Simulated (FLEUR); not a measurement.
**Magnetic state of YbRh2 from several starts**

Does YbRh2 prefer parallel or opposed moments?

Main program and level: FLEUR MaX-R8.1; PBE with U = 6.7 eV, J = 0.7 eV on Yb f; all-electron FLAPW, Dirac cores, scalar-relativistic bands.

Report form: the programs' logs are mostly left out.

### Step 1. Starting point

It takes space group Fd-3m (No. 227, cubic). The conventional cell has a = 7.432 Å, b = 7.432 Å, c = 7.432 Å, α = 90.00°, β = 90.00°, γ = 90.00°. Nearest to Yb lie 12 Rh at 3.08 Å and 4 Yb at 3.22 Å. Nearest to Rh lie 6 Rh at 2.63 Å and 6 Yb at 3.08 Å. Farther neighbours are not listed.

Coordinates:

```cif
data_structure
_symmetry_space_group_name_H-M 'P 1'
_symmetry_Int_Tables_number 1
_cell_length_a 5.2552
_cell_length_b 5.2552
_cell_length_c 5.2552
_cell_angle_alpha 60.000
_cell_angle_beta 60.000
_cell_angle_gamma 60.000
_cell_volume 102.63
loop_
_atom_site_label
_atom_site_type_symbol
_atom_site_fract_x
_atom_site_fract_y
_atom_site_fract_z
_atom_site_occupancy
Yb1 Yb 0.00000 0.00000 0.00000 1
Yb2 Yb 0.25000 0.25000 0.25000 1
Rh3 Rh 0.62500 0.62500 0.62500 1
Rh4 Rh 0.12500 0.62500 0.62500 1
Rh5 Rh 0.62500 0.62500 0.12500 1
Rh6 Rh 0.62500 0.12500 0.62500 1
```

### Step 2. Start 1: ferro ++

The parallel start comes first: it shows whether parallel moments hold. The U counters the self-interaction that shrinks the moments of a localised shell.

The file n_mmp_mat seeds the f occupations with whole cubic orbitals by Hund's first rule, so that the U acts from the first pass. inpgen writes inp.xml from crystal.txt; cutoffs, mixing, functional, smearing and local orbitals are then set in the file. The k list default-1 (kpts.xml, not shown) is a Γ-centred 6×6×6 mesh; where the ranks do not divide the number of points, some are split in two of half the weight.

Contents of inp.xml:

```
<?xml version="1.0" encoding="UTF-8" standalone="no"?>
<fleurInput fleurInputVersion="0.39">
   <comment>
      YbRh2
   </comment>
   <calculationSetup>
      <cutoffs Kmax="3.6" Gmax="10.8" GmaxXC="10.8" numbands="0"/>
      <scfLoop itmax="130" minDistance="0.0001" maxIterBroyd="15" imix="Anderson" alpha="0.05" precondParam="0.0" spinf="2.0" sdNocoIR="T"/>
      <coreElectrons ctail="T" frcor="F" kcrel="0" coretail_lmax="0"/>
      <xcFunctional name="pbe" relativisticCorrections="F"/>
      <magnetism jspins="2"/>
      <soc l_soc="F" theta="0.0" phi="0.0" spav="F"/>
      <expertModes spex="0" secvar="F"/>
      <geometryOptimization l_f="F" forcealpha="1.0" forcemix="BFGS" epsdisp="0.00001" epsforce="0.00001"/>
      <ldaU l_linMix="F" mixParam="0.05" spinf="1.0"/>
   </calculationSetup>
   <cell>
      <bzIntegration valenceElectrons="108.0" mode="hist" fermiSmearingEnergy="0.00183747">
         <kPointListSelection listName="default-1"/>
         <xi:include xmlns:xi="http://www.w3.org/2001/XInclude" href="kpts.xml"> </xi:include>
      </bzIntegration>
      <xi:include xmlns:xi="http://www.w3.org/2001/XInclude" href="sym.xml"> </xi:include>
      <bulkLattice scale="1.0">
         <bravaisMatrix>
            <row-1>    0.0000000000000000     7.0222222790136000     7.0222222790136000</row-1>
            <row-2>    7.0222222790136000     0.0000000000000000     7.0222222790136000</row-2>
            <row-3>    7.0222222790136000     7.0222222790136000     0.0000000000000000</row-3>
         </bravaisMatrix>
      </bulkLattice>
   </cell>
   <atomSpecies>
      <species name="Ytterbium 1.001" element="Yb" atomicNumber="70">
         <mtSphere radius="2.8" gridPoints="925" logIncrement="0.014"/>
         <atomicCutoffs lmax="10" lnonsphr="8"/>
         <electronConfig flipSpins="F">
            <coreConfig>(1s1/2) (2s1/2) (2p1/2) (2p3/2) (3s1/2) (3p1/2) (3p3/2) (4s1/2) (3d3/2) (3d5/2) (4p1/2) (4p3/2) (4d3/2) (4d5/2)</coreConfig>
            <valenceConfig>(5s1/2) (5p1/2) (5p3/2) (6s1/2) (4f5/2) (4f7/2)</valenceConfig>
         </electronConfig>
         <energyParameters s="6" p="6" d="5" f="4"/>
         <ldaU l="3" U="6.7" J="0.7" l_amf="F"/>
         <lo type="SCLO" l="0" n="5" eDeriv="0"/>
         <lo type="SCLO" l="1" n="5" eDeriv="0"/>
      </species>
      <species name="Rhodium (Rh)" element="Rh" atomicNumber="45">
         <mtSphere radius="2.42" gridPoints="801" logIncrement="0.016"/>
         <atomicCutoffs lmax="10" lnonsphr="8"/>
         <electronConfig flipSpins="F">
            <coreConfig>(1s1/2) (2s1/2) (2p1/2) (2p3/2) (3s1/2) (3p1/2) (3p3/2) (4s1/2) (3d3/2) (3d5/2)</coreConfig>
            <valenceConfig>(4p1/2) (4p3/2) (5s1/2) (4d3/2) (4d5/2)</valenceConfig>
            <stateOccupation state="(5s1/2)" spinUp="0.500000" spinDown="0.500000"/>
            <stateOccupation state="(4d3/2)" spinUp="1.600000" spinDown="1.600000"/>
            <stateOccupation state="(4d5/2)" spinUp="2.400000" spinDown="2.400000"/>
         </electronConfig>
         <energyParameters s="5" p="5" d="4" f="4"/>
         <lo type="SCLO" l="1" n="4" eDeriv="0"/>
      </species>
   </atomSpecies>
   <atomGroups>
      <atomGroup species="Ytterbium 1.001">
         <relPos label="                   1">-1.000/8.000 -1.000/8.000 -1.000/8.000</relPos>
         <relPos label="                   2">1.000/8.000 1.000/8.000 1.000/8.000</relPos>
         <force calculate="T" relaxXYZ="TTT"/>
      </atomGroup>
      <atomGroup species="Rhodium (Rh)">
         <relPos label="                   3">1.000/2.000 1.000/2.000 1.000/2.000</relPos>
         <relPos label="                   4">.0000000000 1.000/2.000 1.000/2.000</relPos>
         <relPos label="                   5">1.000/2.000 1.000/2.000 .0000000000</relPos>
         <relPos label="                   6">1.000/2.000 .0000000000 1.000/2.000</relPos>
         <force calculate="T" relaxXYZ="TTT"/>
      </atomGroup>
   </atomGroups>
   <output dos="F" band="F" slice="F">
      <bandDOS minEnergy="-.5*Htr" maxEnergy="0.5*Htr" sigma="0.015" storeEVData="T"/>
      <plotting iplot="0" polar="F">
         <plot TwoD="T" vec1="  1.0  0.0  0.0" vec2="  0.0  1.0  0.0" vec3="  0.0  0.0  1.0" zero="  0.0  0.0  0.0" file="plot"/>
      </plotting>
      <moessbauerParams electricFieldGradient="F" isomerShift="F" coreHyperfine="F" valenceHyperfine="F"/>
   </output>
</fleurInput>
```

Contents of crystal.txt:

```
YbRh2
&input film=F cartesian=F /
0.00000000000  3.71600000000  3.71600000000
3.71600000000  0.00000000000  3.71600000000
3.71600000000  3.71600000000  0.00000000000
1.8897261246
1.0 1.0 1.0

6
70 0.00000000000  0.00000000000  0.00000000000 : 1.001
70 0.25000000000  0.25000000000  0.25000000000 : 1.001
45 0.62500000000  0.62500000000  0.62500000000
45 0.12500000000  0.62500000000  0.62500000000
45 0.62500000000  0.62500000000  0.12500000000
45 0.62500000000  0.12500000000  0.62500000000

&kpt div1=6 div2=6 div3=6 gamma=T /
```

Launch:

```sh
> OMP_NUM_THREADS=1 inpgen -f crystal.txt > inpgen.log  # inp.xml is then edited as shown
> OMP_NUM_THREADS=1 mpirun -n 4 fleur_MPI > fleur.log
```

Elapsed: 91 s, on 4 MPI ranks of Intel Xeon Platinum 8375C at 2.90GHz (Ice Lake), shared host; peak memory 0.33 GiB; 6 min of CPU time.

The spin moment in the muffin-tin sphere vanishes on all atoms.

Read from the output:

```
free energy                                                       : -1286907.5406 eV
program's band gap on this mesh (in a metal only a level spacing) : 7.25e-6 eV
final state                                                       : non-magnetic
```

The moments were lost under the U: either the shell is closed or low-spin here, or a magnetic state was missed.

After 43 cycles the seed has died away: no moment is left.

### Step 3. Run 2 (antiferro +-)

An opposed order shows whether neighbours prefer unlike signs.

inp.xml: that of step 2 with these lines changed.

```diff
@@ -59,4 +59,7 @@
       <atomGroup species="Ytterbium 1.001">
-         <relPos label="                   1">-1.000/8.000 -1.000/8.000 -1.000/8.000</relPos>
-         <relPos label="                   2">1.000/8.000 1.000/8.000 1.000/8.000</relPos>
+         <relPos label="                   1">.0000000000 .0000000000 .0000000000</relPos>
+         <force calculate="T" relaxXYZ="TTT"/>
+      </atomGroup>
+      <atomGroup species="Ytterbium 1.001">
+         <relPos label="                   2">1.000/4.000 1.000/4.000 1.000/4.000</relPos>
          <force calculate="T" relaxXYZ="TTT"/>
@@ -64,6 +67,6 @@
       <atomGroup species="Rhodium (Rh)">
-         <relPos label="                   3">1.000/2.000 1.000/2.000 1.000/2.000</relPos>
-         <relPos label="                   4">.0000000000 1.000/2.000 1.000/2.000</relPos>
-         <relPos label="                   5">1.000/2.000 1.000/2.000 .0000000000</relPos>
-         <relPos label="                   6">1.000/2.000 .0000000000 1.000/2.000</relPos>
+         <relPos label="                   3">-3.000/8.000 -3.000/8.000 -3.000/8.000</relPos>
+         <relPos label="                   4">1.000/8.000 -3.000/8.000 -3.000/8.000</relPos>
+         <relPos label="                   5">-3.000/8.000 -3.000/8.000 1.000/8.000</relPos>
+         <relPos label="                   6">-3.000/8.000 1.000/8.000 -3.000/8.000</relPos>
          <force calculate="T" relaxXYZ="TTT"/>
```

crystal.txt: that of step 2 with these lines changed.

```diff
@@ -10,3 +10,3 @@
 70 0.00000000000  0.00000000000  0.00000000000 : 1.001
-70 0.25000000000  0.25000000000  0.25000000000 : 1.001
+70 0.25000000000  0.25000000000  0.25000000000 : -1.001
 45 0.62500000000  0.62500000000  0.62500000000
```

Run time: 2.2 min. Hardware: 4 MPI ranks; peak memory 0.41 GiB; 8.7 min of CPU time.

The spin moment in the muffin-tin sphere vanishes on all atoms.

Numbers from this step:

```
free energy                                                       : -1286907.5406 eV
program's band gap on this mesh (in a metal only a level spacing) : 5.16e-7 eV
final state                                                       : non-magnetic
```

The moments were lost under the U: either the shell is closed or low-spin here, or a magnetic state was missed.

It ends in the same state without moments as the first start; the 2.5e-4 meV a seeded atom between them is numerical noise.

### Step 4. A faulty input

An input with a fault is tried, to see how the program answers.

inp.xml: that of step 2 with these lines changed.

```diff
@@ -7,3 +7,3 @@
       <cutoffs Kmax="3.6" Gmax="10.8" GmaxXC="10.8" numbands="0"/>
-      <scfLoop itmax="130" minDistance="0.0001" maxIterBroyd="15" imix="Anderson" alpha="0.05" precondParam="0.0" spinf="2.0" sdNocoIR="T"/>
+      <scfLoop itmax="75" minDistance="0.0001" maxIterBroyd="15" imix="Anderson" alpha="0.05" precondParam="0.0" spinf="2.0" sdNocoIR="T"/>
       <coreElectrons ctail="T" frcor="F" kcrel="0" coretail_lmax="0"/>
@@ -17,3 +17,3 @@
    <cell>
-      <bzIntegration valenceElectrons="108.0" mode="hist" fermiSmearingEnergy="0.00183747">
+      <bzIntegration valenceElectrons="106.0" mode="hist" fermiSmearingEnergy="0.00183747">
          <kPointListSelection listName="default-1"/>
```

crystal.txt is that of step 2.

Run time: 3.1 s. Hardware: 4 MPI ranks; peak memory 0.14 GiB.

The run ended with an error.

The program's message: “Starting density not charge neutral”

The fault in the input: two valence electrons too few.

valenceElectrons must match the valence configurations of all atoms.

### Step 5. Energies of the orders

Free energies are divided by the number of seeded atoms.

Orders:

```tsv
start	final state	typed order kept	energy over the lowest (meV a seeded atom)	largest sphere moment (μB)	net moment (μB a primitive cell)	mesh matched	CPU time (s)
ferro ++	non-magnetic	no	2.49e-4	0	5.38e-5	yes	361.5
antiferro +-	non-magnetic	no	0	0	0	yes	520.8
```

### Step 6. Outcome

| Quantity | Value |
| --- | --- |
| lowest state found | non-magnetic (typed antiferro +-) |
| largest site spin moment | 0 μB |

In words: The lowest state carries no moment above 0.15 μB, and no start kept one. This is the lowest of 2 finished starts, no proof of the ground state.

[Logs and program files are shortened in this print: banners, set-up blocks, solver, clock and traceback lines can be left out without a mark of their own.]

[Logs are printed without paths, hosts, clocks, repeated set-up lines and the standing remarks that a program may print on its own settings, such as how far it seeks lower states.]

[Hosts, paths, dates, database ids (printed as entryN), source tags and the programs' standing remarks are cut or masked in the printed files.]

[Where a cell is said to come from a database of computed structures, the database is the Materials Project.]
